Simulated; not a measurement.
**1,4-phenylene with amine ends, between Au (111) faces with adatoms**

Aim: how well does this molecule conduct, and through which levels?

The experiment to be reproduced. STM break junctions of 1,4-benzenediamine between gold in solution at room temperature and 25 mV gave a most frequent conductance of 0.0064 ± 0.0004 G0 (Venkataraman et al., Nano Lett. (2006), arXiv:cond-mat/0603281).

Program: an electronic-structure code. Level of theory: DFT PBE, plane waves, PAW; relaxation of a junction, electrodes held but for their tips, in the first sound run; inputs show where later runs differ. Results are calculated unless marked as measured.

**1. Set-up**

The cell holds 63 atoms: 47 Au, 2 N, 6 C and 8 H. Cell: a = 8.825 Å, b = 8.825 Å, c = 21.856 Å, α = 90.0°, β = 90.0°, γ = 60.0°. Electrodes: Au (111) 3x3 face with an adatom; the apex atoms were set 7.782 Å apart; the free molecule is Nc1ccc(N)cc1. Regions: lower lead, 28 atoms (28 Au); bridge, 16 atoms (2 N, 6 C and 8 H); upper lead, 19 atoms (19 Au). The structure is stacked along c, and the current runs across the ab planes.

**2. Relaxation of the scattering region**

The bridge and the electrodes' tips relax, while 45 atoms stay at the lead's spacing, so that the ends still repeat as a lead.

Contents of input.yaml:

```yaml
crystal:
  lattice:
    - [8.8246926292, 0.0, 0.0]
    - [4.4123463146, 7.6424079975, 0.0]
    - [0.0, 0.0, 21.8561017437]
  atoms:
    - { symbol: Au, position: [0.833333333, 0.833333333, 0.0] }
    - { symbol: Au, position: [0.833333333, 0.166666667, 0.0] }
    - { symbol: Au, position: [0.833333333, 0.5, 0.0] }
    - { symbol: Au, position: [0.166666667, 0.833333333, 0.0] }
    - { symbol: Au, position: [0.166666667, 0.166666667, 0.0] }
    - { symbol: Au, position: [0.166666667, 0.5, 0.0] }
    - { symbol: Au, position: [0.5, 0.833333333, 0.0] }
    - { symbol: Au, position: [0.5, 0.166666667, 0.0] }
    - { symbol: Au, position: [0.5, 0.5, 0.0] }
    - { symbol: Au, position: [0.944444444, 0.944444444, 0.109890462] }
    - { symbol: Au, position: [0.944444444, 0.277777778, 0.109890462] }
    - { symbol: Au, position: [0.944444444, 0.611111111, 0.109890462] }
    - { symbol: Au, position: [0.277777778, 0.944444444, 0.109890462] }
    - { symbol: Au, position: [0.277777778, 0.277777778, 0.109890462] }
    - { symbol: Au, position: [0.277777778, 0.611111111, 0.109890462] }
    - { symbol: Au, position: [0.611111111, 0.944444444, 0.109890462] }
    - { symbol: Au, position: [0.611111111, 0.277777778, 0.109890462] }
    - { symbol: Au, position: [0.611111111, 0.611111111, 0.109890462] }
    - { symbol: Au, position: [0.055555556, 0.055555556, 0.219780924] }
    - { symbol: Au, position: [0.055555556, 0.388888889, 0.219780924] }
    - { symbol: Au, position: [0.055555556, 0.722222222, 0.219780924] }
    - { symbol: Au, position: [0.388888889, 0.055555556, 0.219780924] }
    - { symbol: Au, position: [0.388888889, 0.388888889, 0.219780924] }
    - { symbol: Au, position: [0.388888889, 0.722222222, 0.219780924] }
    - { symbol: Au, position: [0.722222222, 0.055555556, 0.219780924] }
    - { symbol: Au, position: [0.722222222, 0.388888889, 0.219780924] }
    - { symbol: Au, position: [0.722222222, 0.722222222, 0.219780924] }
    - { symbol: Au, position: [0.5, 0.5, 0.321979054] }
    - { symbol: "N", position: [0.602628075, 0.294681014, 0.393501622] }
    - { symbol: C, position: [0.55600678, 0.387952084, 0.448591095] }
    - { symbol: C, position: [0.662467299, 0.446760889, 0.473943222] }
    - { symbol: C, position: [0.609271724, 0.553184527, 0.526056628] }
    - { symbol: C, position: [0.443992944, 0.612048127, 0.551408894] }
    - { symbol: C, position: [0.337532371, 0.553239471, 0.526056709] }
    - { symbol: C, position: [0.390727975, 0.446815815, 0.473943306] }
    - { symbol: "N", position: [0.397371772, 0.705319067, 0.606498406] }
    - { symbol: H, position: [0.733783158, 0.223414225, 0.386554451] }
    - { symbol: H, position: [0.542698462, 0.223453186, 0.386554367] }
    - { symbol: H, position: [0.789105886, 0.408769068, 0.453823255] }
    - { symbol: H, position: [0.697951756, 0.591133084, 0.546176448] }
    - { symbol: H, position: [0.210893686, 0.591231424, 0.5461766] }
    - { symbol: H, position: [0.302047897, 0.40886743, 0.453823443] }
    - { symbol: H, position: [0.457301417, 0.776546833, 0.613445642] }
    - { symbol: H, position: [0.266216658, 0.776585777, 0.613445656] }
    - { symbol: Au, position: [0.5, 0.5, 0.678020946] }
    - { symbol: Au, position: [0.277777778, 0.277777778, 0.780219076] }
    - { symbol: Au, position: [0.277777778, 0.611111111, 0.780219076] }
    - { symbol: Au, position: [0.277777778, 0.944444444, 0.780219076] }
    - { symbol: Au, position: [0.611111111, 0.277777778, 0.780219076] }
    - { symbol: Au, position: [0.611111111, 0.611111111, 0.780219076] }
    - { symbol: Au, position: [0.611111111, 0.944444444, 0.780219076] }
    - { symbol: Au, position: [0.944444444, 0.277777778, 0.780219076] }
    - { symbol: Au, position: [0.944444444, 0.611111111, 0.780219076] }
    - { symbol: Au, position: [0.944444444, 0.944444444, 0.780219076] }
    - { symbol: Au, position: [0.388888889, 0.388888889, 0.890109538] }
    - { symbol: Au, position: [0.388888889, 0.722222222, 0.890109538] }
    - { symbol: Au, position: [0.388888889, 0.055555556, 0.890109538] }
    - { symbol: Au, position: [0.722222222, 0.388888889, 0.890109538] }
    - { symbol: Au, position: [0.722222222, 0.722222222, 0.890109538] }
    - { symbol: Au, position: [0.722222222, 0.055555556, 0.890109538] }
    - { symbol: Au, position: [0.055555556, 0.388888889, 0.890109538] }
    - { symbol: Au, position: [0.055555556, 0.722222222, 0.890109538] }
    - { symbol: Au, position: [0.055555556, 0.055555556, 0.890109538] }
kpoints:
  mp_grid: { grid: [2, 2, 1] }
scf:
  occupations: { method: fermi_dirac, width: 0.1 }
hamiltonian:
  xc: pbe
relax:
  constraints:
    - { sites: [0, 1, 2, 3, 4, 5, 6, 7, 8, 9, 10, 11, 12, 13, 14, 15, 16, 17, 18, 19, 20, 21, 22, 23, 24, 25, 26, 45, 46, 47, 48, 49, 50, 51, 52, 53, 54, 55, 56, 57, 58, 59, 60, 61, 62] }
  f_tol: 0.05
  max_steps: 35
```

Run with:

```sh
$ dft run input.yaml --threads 16 --pin off --max-ram 32768MiB --backend cpu --events-out ev --progress --plain --runs-dir out
```

Numbers of over 12 decimals in the logs are rounded to 6 here.

Log:

```text
Warning: the atoms were moved onto the symmetric positions of the space group found under crystal.symmetry.tolerance 1.0e-5 (fractional; no operation is sought that the atoms, as they stand in a round, miss by more than twice it, and no atom is moved by as much as it), and the run uses the moved positions. Before a round's move an operation carried an atom to 4.62e-6 Å from where it should land, the largest such dist [...]
Engine: dft, aarch64-unknown-linux-gnu
Pseudopotentials: kind: paw
Pseudopotential: Au, paw, valence charge 19, recommended cutoff 420 eV (normal), Au.paw
Pseudopotential: N, paw, valence charge 5, recommended cutoff 420 eV (normal), N.paw
Pseudopotential: C, paw, valence charge 4, recommended cutoff 420 eV (normal), C.paw
Pseudopotential: H, paw, valence charge 1, recommended cutoff 420 eV (normal), H.paw
Functional definition: PBE
  parameter kappa = 0.804
  parameter beta = 0.066725
  exchange = pbe_x(kappa = kappa, mu = beta*pi^2/3)
  correlation = pbe_c(beta = beta)
Crystal: 63 atoms, lattice volume = 1474.017 Å³
Basis set: ecut = 420 eV, 28879 PW (Γ), exchange–correlation on 120×120×300 points (8 copies of the dense FFT grid, shifted against one another)
Bands: 561, of which v1, the nominal top of the filled ones, is band 468 counted from 1 (467 counted from 0)
Symmetry: 2 space group operations
Space group: P-1 (ITA 2), of the structure as read, at distance tolerance 1.1e-4 Å
k-points: 4
Non-local potential: Au, projectors of the file, l = 0: 3, l = 1: 2, l = 2: 2, l = 3: 1
Non-local potential: N, projectors of the file, l = 0: 2, l = 1: 2, l = 2: 1
Non-local potential: C, projectors of the file, l = 0: 2, l = 1: 2, l = 2: 1
Non-local potential: H, projectors of the file, l = 0: 2, l = 1: 1
PAW form: soft (Blöchl's): semilocal exchange-correlation on the pseudo side does not see the compensation charge
PAW one-centre angular grid: Au, 590 points (default); XC on 64 Gauss nodes
PAW one-centre angular grid: N, 110 points (default); XC on 64 Gauss nodes
PAW one-centre angular grid: C, 110 points (default); XC on 64 Gauss nodes
PAW one-centre angular grid: H, 110 points (default); XC on 64 Gauss nodes
Initial density: superposition of atomic densities (neutral atoms: chi_scale 0, normalization atom), corrected by the library's trained network
Initial wavefunctions: pseudopotential atomic-orbital guess
Functional: x = pbe(κ = 0.804, μ = 0.219515), c = pbe(β = 0.066725)
SCF iter   1: F=—  HF=-620411.862512 eV  |F-HF|=—  |Δ(HF+E_count)|=         —  Δρ=3.75e-3  dr2=1.18e0  ethr=1.77e-3  ⟨swp⟩=5.2  Hψ=8030  notcnv=0  defer=203
preconditioner: auto → LDOS  [metal: Δε(μ)=0.037 eV  Ē_g=8.941 eV  σ=0.100 eV  W_gap=0.09  n_scr=412 (ndim 8)  ℏωp=22.9 eV  f_vac=0.326  D(μ)=34.11/eV (n_scr^D=212)  β→1.0]
SCF iter   2: F=—  HF=-620411.833390 eV  |F-HF|=—  |Δ(HF+E_count)|=   2.91e-2  Δρ=3.32e-3  dr2=2.53e-1  ethr=1.26e-4  ⟨swp⟩=2.0  Hψ=3823  notcnv=0  defer=250
SCF iter   3: F=—  HF=-620411.787820 eV  |F-HF|=—  |Δ(HF+E_count)|=   4.56e-2  Δρ=1.31e-3  dr2=1.03e-1  ethr=2.70e-5  ⟨swp⟩=3.0  Hψ=4070  notcnv=0  defer=250
SCF iter   4: F=—  HF=-620411.775733 eV  |F-HF|=—  |Δ(HF+E_count)|=   1.21e-2  Δρ=5.20e-4  dr2=2.62e-2  ethr=1.10e-5  ⟨swp⟩=2.0  Hψ=3131  notcnv=0  defer=250
SCF iter   5: F=—  HF=-620411.774570 eV  |F-HF|=—  |Δ(HF+E_count)|=   1.16e-3  Δρ=1.72e-4  dr2=2.63e-3  ethr=2.81e-6  ⟨swp⟩=2.0  Hψ=3155  notcnv=0  defer=246
SCF iter   6: F=—  HF=-620411.774350 eV  |F-HF|=—  |Δ(HF+E_count)|=   2.20e-4  Δρ=5.34e-5  dr2=2.02e-4  ethr=2.82e-7  ⟨swp⟩=2.0  Hψ=3115  notcnv=0  defer=246
SCF iter   7: F=-620411.774315 eV  HF=-620411.774330 eV  |F-HF|=1.56e-5  |Δ(HF+E_count)|=   1.97e-5  Δρ=2.13e-5  dr2=2.02e-5  ethr=6.68e-9  ⟨swp⟩=2.2  Hψ=7223  notcnv=0
SCF 1 converged in 7 iterations: F = -620411.774315 eV  dr2 = 2.02e-5
  greatest PAW one-centre occupation: 1.000 electrons in one spin orbital (limit 2), on the Au atom at site 48 (counted from 0), in its partial waves of l = 0
relax step   1: F+E_penalty+E_count = -620411.77431456 eV  Δ(F+E_penalty+E_count) = +0.000e0 eV  max|allowed force component| = 1.291e0 eV/Å  Δτ_max = 0.0000 Å  (7 SCF iters, dr2 threshold 6.25e-5 eV, accepted)
Initial density: handed on by an earlier stage of this run
Initial wavefunctions: those handed on with the density
iter 1 solved again at ethr=2.38e-5 eV; its pass at ethr=3.10e-3 eV (dr2=2.23e-1 eV) is discarded
SCF iter   1: F=—  HF=-620411.977038 eV  |F-HF|=—  |Δ(HF+E_count)|=         —  Δρ=5.16e-3  dr2=1.99e-1  ethr=2.38e-5  ⟨swp⟩=2.0  Hψ=8204  notcnv=0  defer=250
preconditioner: auto → LDOS  [metal: Δε(μ)=0.049 eV  Ē_g=8.933 eV  σ=0.100 eV  W_gap=0.12  n_scr=412 (ndim 8)  ℏωp=22.9 eV  f_vac=0.327  D(μ)=32.20/eV (n_scr^D=186)  β→1.0]
SCF iter   2: F=—  HF=-620411.958941 eV  |F-HF|=—  |Δ(HF+E_count)|=   1.81e-2  Δρ=1.39e-3  dr2=4.33e-2  ethr=2.13e-5  ⟨swp⟩=3.0  Hψ=4065  notcnv=0  defer=250
SCF iter   3: F=—  HF=-620411.948844 eV  |F-HF|=—  |Δ(HF+E_count)|=   1.01e-2  Δρ=6.40e-4  dr2=8.40e-3  ethr=4.64e-6  ⟨swp⟩=3.0  Hψ=4300  notcnv=0  defer=250
SCF iter   4: F=—  HF=-620411.946649 eV  |F-HF|=—  |Δ(HF+E_count)|=   2.19e-3  Δρ=1.92e-4  dr2=8.00e-4  ethr=8.98e-7  ⟨swp⟩=3.0  Hψ=3407  notcnv=0  defer=250
SCF iter   5: F=—  HF=-620411.946444 eV  |F-HF|=—  |Δ(HF+E_count)|=   2.06e-4  Δρ=4.06e-5  dr2=8.16e-5  ethr=8.56e-8  ⟨swp⟩=3.0  Hψ=3387  notcnv=0  defer=250
SCF iter   6: F=-620411.946424 eV  HF=-620411.946437 eV  |F-HF|=1.27e-5  |Δ(HF+E_count)|=   6.82e-6  Δρ=1.82e-5  dr2=1.56e-5  ethr=8.73e-9  ⟨swp⟩=4.0  Hψ=6832  notcnv=0
SCF 2 converged in 6 iterations: F = -620411.946424 eV  dr2 = 1.56e-5
relax step   2: F+E_penalty+E_count = -620411.94642398 eV  Δ(F+E_penalty+E_count) = -1.721e-1 eV  max|allowed force component| = 7.732e-1 eV/Å  Δτ_max = 0.1955 Å  (6 SCF iters, dr2 threshold 1.00e-4 eV, accepted)
SCF iter   1: F=—  HF=-620412.018118 eV  |F-HF|=—  |Δ(HF+E_count)|=         —  Δρ=1.61e-3  dr2=2.49e-2  ethr=2.49e-5  ⟨swp⟩=4.5  Hψ=5175  notcnv=0  defer=266
preconditioner: auto → LDOS  [metal: Δε(μ)=0.039 eV  Ē_g=8.936 eV  σ=0.100 eV  W_gap=0.10  n_scr=412 (ndim 8)  ℏωp=22.9 eV  f_vac=0.327  D(μ)=32.16/eV (n_scr^D=186)  β→1.0]
SCF iter   2: F=—  HF=-620412.017846 eV  |F-HF|=—  |Δ(HF+E_count)|=   2.72e-4  Δρ=6.25e-4  dr2=9.44e-3  ethr=2.67e-6  ⟨swp⟩=3.0  Hψ=4545  notcnv=0  defer=260
SCF iter   3: F=—  HF=-620412.015311 eV  |F-HF|=—  |Δ(HF+E_count)|=   2.53e-3  Δρ=2.36e-4  dr2=1.35e-3  ethr=1.01e-6  ⟨swp⟩=3.0  Hψ=4244  notcnv=0  defer=260
SCF iter   4: F=—  HF=-620412.014996 eV  |F-HF|=—  |Δ(HF+E_count)|=   3.15e-4  Δρ=6.08e-5  dr2=1.00e-4  ethr=1.45e-7  ⟨swp⟩=2.2  Hψ=3681  notcnv=0  defer=260
[...]
E_nonlocal   = 3766.600469
  E_hartree    = 337394.806992
  E_xc         = -11162.175125
  E_vxc        = -13489.378776  (∫ρ·V_xc dr)
  E_paw        = -457077.801439  (= ΣΔE_a)
  E_vpaw       = -17091.378267  (= ΣTr[D̂ρ^β])
  E_aug_tail   = 0.055143  (compensation charges beyond the density's cutoff)
  E_ewald      = 173569.367900
  E_smearing   = -0.997924  (= −TS)
  E_closure    = 0.000000  (closes the sum)
  Σ components = -620412.021301   (vs F -620412.021301, Δ=0.00e0)
--- Forces (eV/Å), atoms counted from 1 ---
  atom   1  Au     0.00000051    -0.00319550    -0.04472880
  atom   2  Au     0.00768947    -0.01357804     0.01587191
  atom   3  Au     0.01299393    -0.00000211     0.00000045
  atom   4  Au    -0.00768947     0.01357804    -0.01587191
  atom   5  Au    -0.00000051     0.00319550     0.04472880
  atom   6  Au    -0.01299393     0.00000211    -0.00000045
  atom   7  Au     0.00768935     0.01358253    -0.01587145
  atom   8  Au    -0.00768935    -0.01358253     0.01587145
  atom   9  Au     0.00000000     0.00000000     0.00000000
  atom  10  Au     0.01042739    -0.02174420    -0.23804423
  atom  11  Au    -0.08733606     0.03305892    -0.17854764
  atom  12  Au    -0.00000212     0.03708637    -0.22673454
  atom  13  Au    -0.00000006    -0.11915000    -0.12636086
  atom  14  Au     0.08733639     0.03305829    -0.17854702
  atom  15  Au     0.00833232     0.00143435    -0.34184844
  atom  16  Au    -0.01042895    -0.02174563    -0.23804081
  atom  17  Au     0.00000126     0.03227047    -0.29479214
  atom  18  Au    -0.00833004     0.00143230    -0.34185494
  atom  19  Au    -0.02708265     0.03726102     0.13298499
  atom  20  Au     0.00000104    -0.01448017     0.16291673
  atom  21  Au    -0.08920015     0.05048072     0.17376133
  atom  22  Au     0.02708148     0.03726455     0.13299002
  atom  23  Au    -0.49128314    -0.26395264    -0.05431347
  atom  24  Au     0.00003199     0.48628243     0.19703933
  atom  25  Au     0.00000126    -0.13683851     0.15971334
  atom  26  Au     0.49122453    -0.26390297    -0.05421394
  atom  27  Au     0.08919911     0.05047970     0.17375670
  atom  28  Au     0.00000163     0.00037721     0.00139084
  atom  29  N      0.00000259     0.00151694    -0.00835781
  atom  30  C      0.00000067     0.00512215     0.00365800
  atom  31  C      0.00095171     0.00130311    -0.00053206
  atom  32  C      0.00095261    -0.00129957     0.00053496
  atom  33  C     -0.00000067    -0.00512215    -0.00365800
  atom  34  C     -0.00095171    -0.00130311     0.00053206
  atom  35  C     -0.00095261     0.00129957    -0.00053496
  atom  36  N     -0.00000259    -0.00151694     0.00835781
  atom  37  H      0.00798410    -0.00019429     0.00086428
  atom  38  H     -0.00797837    -0.00019329     0.00086569
  atom  39  H     -0.00025549    -0.00065723     0.00021165
  atom  40  H     -0.00025774     0.00065829    -0.00020984
[...]
atom  52  Au     0.08920015    -0.05048072    -0.17376133
  atom  53  Au    -0.00000104     0.01448017    -0.16291673
  atom  54  Au     0.02708265    -0.03726102    -0.13298499
  atom  55  Au     0.00833004    -0.00143230     0.34185494
  atom  56  Au    -0.00000126    -0.03227047     0.29479214
  atom  57  Au     0.01042895     0.02174563     0.23804081
  atom  58  Au    -0.00833232    -0.00143435     0.34184844
  atom  59  Au    -0.08733639    -0.03305829     0.17854702
  atom  60  Au     0.00000006     0.11915000     0.12636086
  atom  61  Au     0.00000212    -0.03708637     0.22673454
  atom  62  Au     0.08733606    -0.03305892     0.17854764
  atom  63  Au    -0.01042739     0.02174420     0.23804423
  max |Σ_I F_I| component: 3.33e-16 eV/Å
--- Relaxed structure (6 steps of the walk, 6 accepted, 0 SCFs on fresh bases) ---
  F+E_penalty+E_count = -620412.02130140 eV   max|allowed force component| = 8.358e-3 eV/Å
  atoms:
    - { symbol: Au, position: [0.833333, 0.833333, 2.5773034618395507e-17] }
    - { symbol: Au, position: [0.833333, 0.166667, 2.5773034618395507e-17] }
    - { symbol: Au, position: [0.833333, 0.5, 2.5773034618395507e-17] }
    - { symbol: Au, position: [0.166666667, 0.833333, 2.5773034618395507e-17] }
    - { symbol: Au, position: [0.166667, 0.166667, 2.5773034618395507e-17] }
    - { symbol: Au, position: [0.166667, 0.5, 2.5773034618395507e-17] }
    - { symbol: Au, position: [0.500000, 0.833333, 2.5773034618395507e-17] }
    - { symbol: Au, position: [0.5, 0.166667, 2.5773034618395507e-17] }
    - { symbol: Au, position: [0.5, 0.5, 2.5773034618395507e-17] }
    - { symbol: Au, position: [0.944444, 0.944444, 0.109890462] }
    - { symbol: Au, position: [0.944444, 0.277778, 0.109890462] }
    - { symbol: Au, position: [0.944444, 0.611111, 0.109890462] }
    - { symbol: Au, position: [0.277778, 0.944444, 0.109890462] }
    - { symbol: Au, position: [0.277778, 0.277778, 0.109890462] }
    - { symbol: Au, position: [0.277777778, 0.611111, 0.109890462] }
    - { symbol: Au, position: [0.611111111, 0.944444, 0.109890462] }
    - { symbol: Au, position: [0.611111111, 0.277778, 0.109890462] }
    - { symbol: Au, position: [0.611111111, 0.611111, 0.109890462] }
    - { symbol: Au, position: [0.055556, 0.055555556, 0.219781] }
    - { symbol: Au, position: [0.055556, 0.388889, 0.219781] }
    - { symbol: Au, position: [0.055556, 0.722222, 0.219781] }
    - { symbol: Au, position: [0.388888889, 0.055555556, 0.219781] }
    - { symbol: Au, position: [0.388888889, 0.388889, 0.219781] }
    - { symbol: Au, position: [0.388888889, 0.722222, 0.219781] }
    - { symbol: Au, position: [0.722222, 0.055555556, 0.219781] }
    - { symbol: Au, position: [0.722222, 0.388889, 0.219781] }
    - { symbol: Au, position: [0.722222, 0.722222, 0.219781] }
    - { symbol: Au, position: [0.493995, 0.512004, 0.316395] }
    - { symbol: N, position: [0.598609, 0.302730, 0.391394] }
    - { symbol: C, position: [0.552873, 0.394227, 0.448018] }
    - { symbol: C, position: [0.663547, 0.447350, 0.474109] }
    - { symbol: C, position: [0.610935, 0.552601, 0.525891] }
    - { symbol: C, position: [0.447127, 0.605773, 0.551982] }
    - { symbol: C, position: [0.336453, 0.552650, 0.525891] }
    - { symbol: C, position: [0.389065, 0.447399, 0.474109] }
    - { symbol: N, position: [0.401391, 0.697270, 0.608606] }
    - { symbol: H, position: [0.729986, 0.228513, 0.383802] }
    - { symbol: H, position: [0.541414, 0.228544, 0.383802] }
    - { symbol: H, position: [0.790017, 0.408377, 0.453152] }
    - { symbol: H, position: [0.698463, 0.591535, 0.546848] }
    - { symbol: H, position: [0.209983, 0.591623, 0.546848] }
    - { symbol: H, position: [0.301537, 0.408465, 0.453152] }
    - { symbol: H, position: [0.458586, 0.771456, 0.616198] }
    - { symbol: H, position: [0.270014, 0.771487, 0.616198] }
    - { symbol: Au, position: [0.506005, 0.487996, 0.683605] }
    - { symbol: Au, position: [0.277778, 0.277778, 0.780219076] }
    - { symbol: Au, position: [0.277777778, 0.611111, 0.780219076] }
    - { symbol: Au, position: [0.277778, 0.944444, 0.780219076] }
    - { symbol: Au, position: [0.611111111, 0.277778, 0.780219076] }
    - { symbol: Au, position: [0.611111111, 0.611111, 0.780219076] }
    - { symbol: Au, position: [0.611111111, 0.944444, 0.780219076] }
    - { symbol: Au, position: [0.944444, 0.277778, 0.780219076] }
    - { symbol: Au, position: [0.944444, 0.611111, 0.780219076] }
    - { symbol: Au, position: [0.944444, 0.944444, 0.780219076] }
    - { symbol: Au, position: [0.388888889, 0.388889, 0.890110] }
    - { symbol: Au, position: [0.388888889, 0.722222, 0.890110] }
    - { symbol: Au, position: [0.388888889, 0.055555556, 0.890110] }
    - { symbol: Au, position: [0.722222, 0.388889, 0.890110] }
    - { symbol: Au, position: [0.722222, 0.722222, 0.890110] }
    - { symbol: Au, position: [0.722222, 0.055555556, 0.890110] }
    - { symbol: Au, position: [0.055556, 0.388889, 0.890110] }
    - { symbol: Au, position: [0.055556, 0.722222, 0.890110] }
    - { symbol: Au, position: [0.055556, 0.055555556, 0.890110] }
[key lines of the parts left out:]
SCF converged after 5 iterations
Free energy (F): -620412.021301 eV
Fermi energy:    9.954541 eV
```

Wall time 3 min (16 threads of Arm Neoverse N1, shared host); peak memory 12 GiB; 45 min of CPU time.

This run has no spin polarisation although its electron count is odd.

(Continued in part 2 of 4.)

[Logs are printed without paths, hosts, clocks, repeated set-up lines and the standing remarks that a program may print on its own settings, such as how far it seeks lower states.]

[Hosts, paths, dates, database ids (printed as entryN), source tags and the programs' standing remarks are cut or masked in the printed files.]
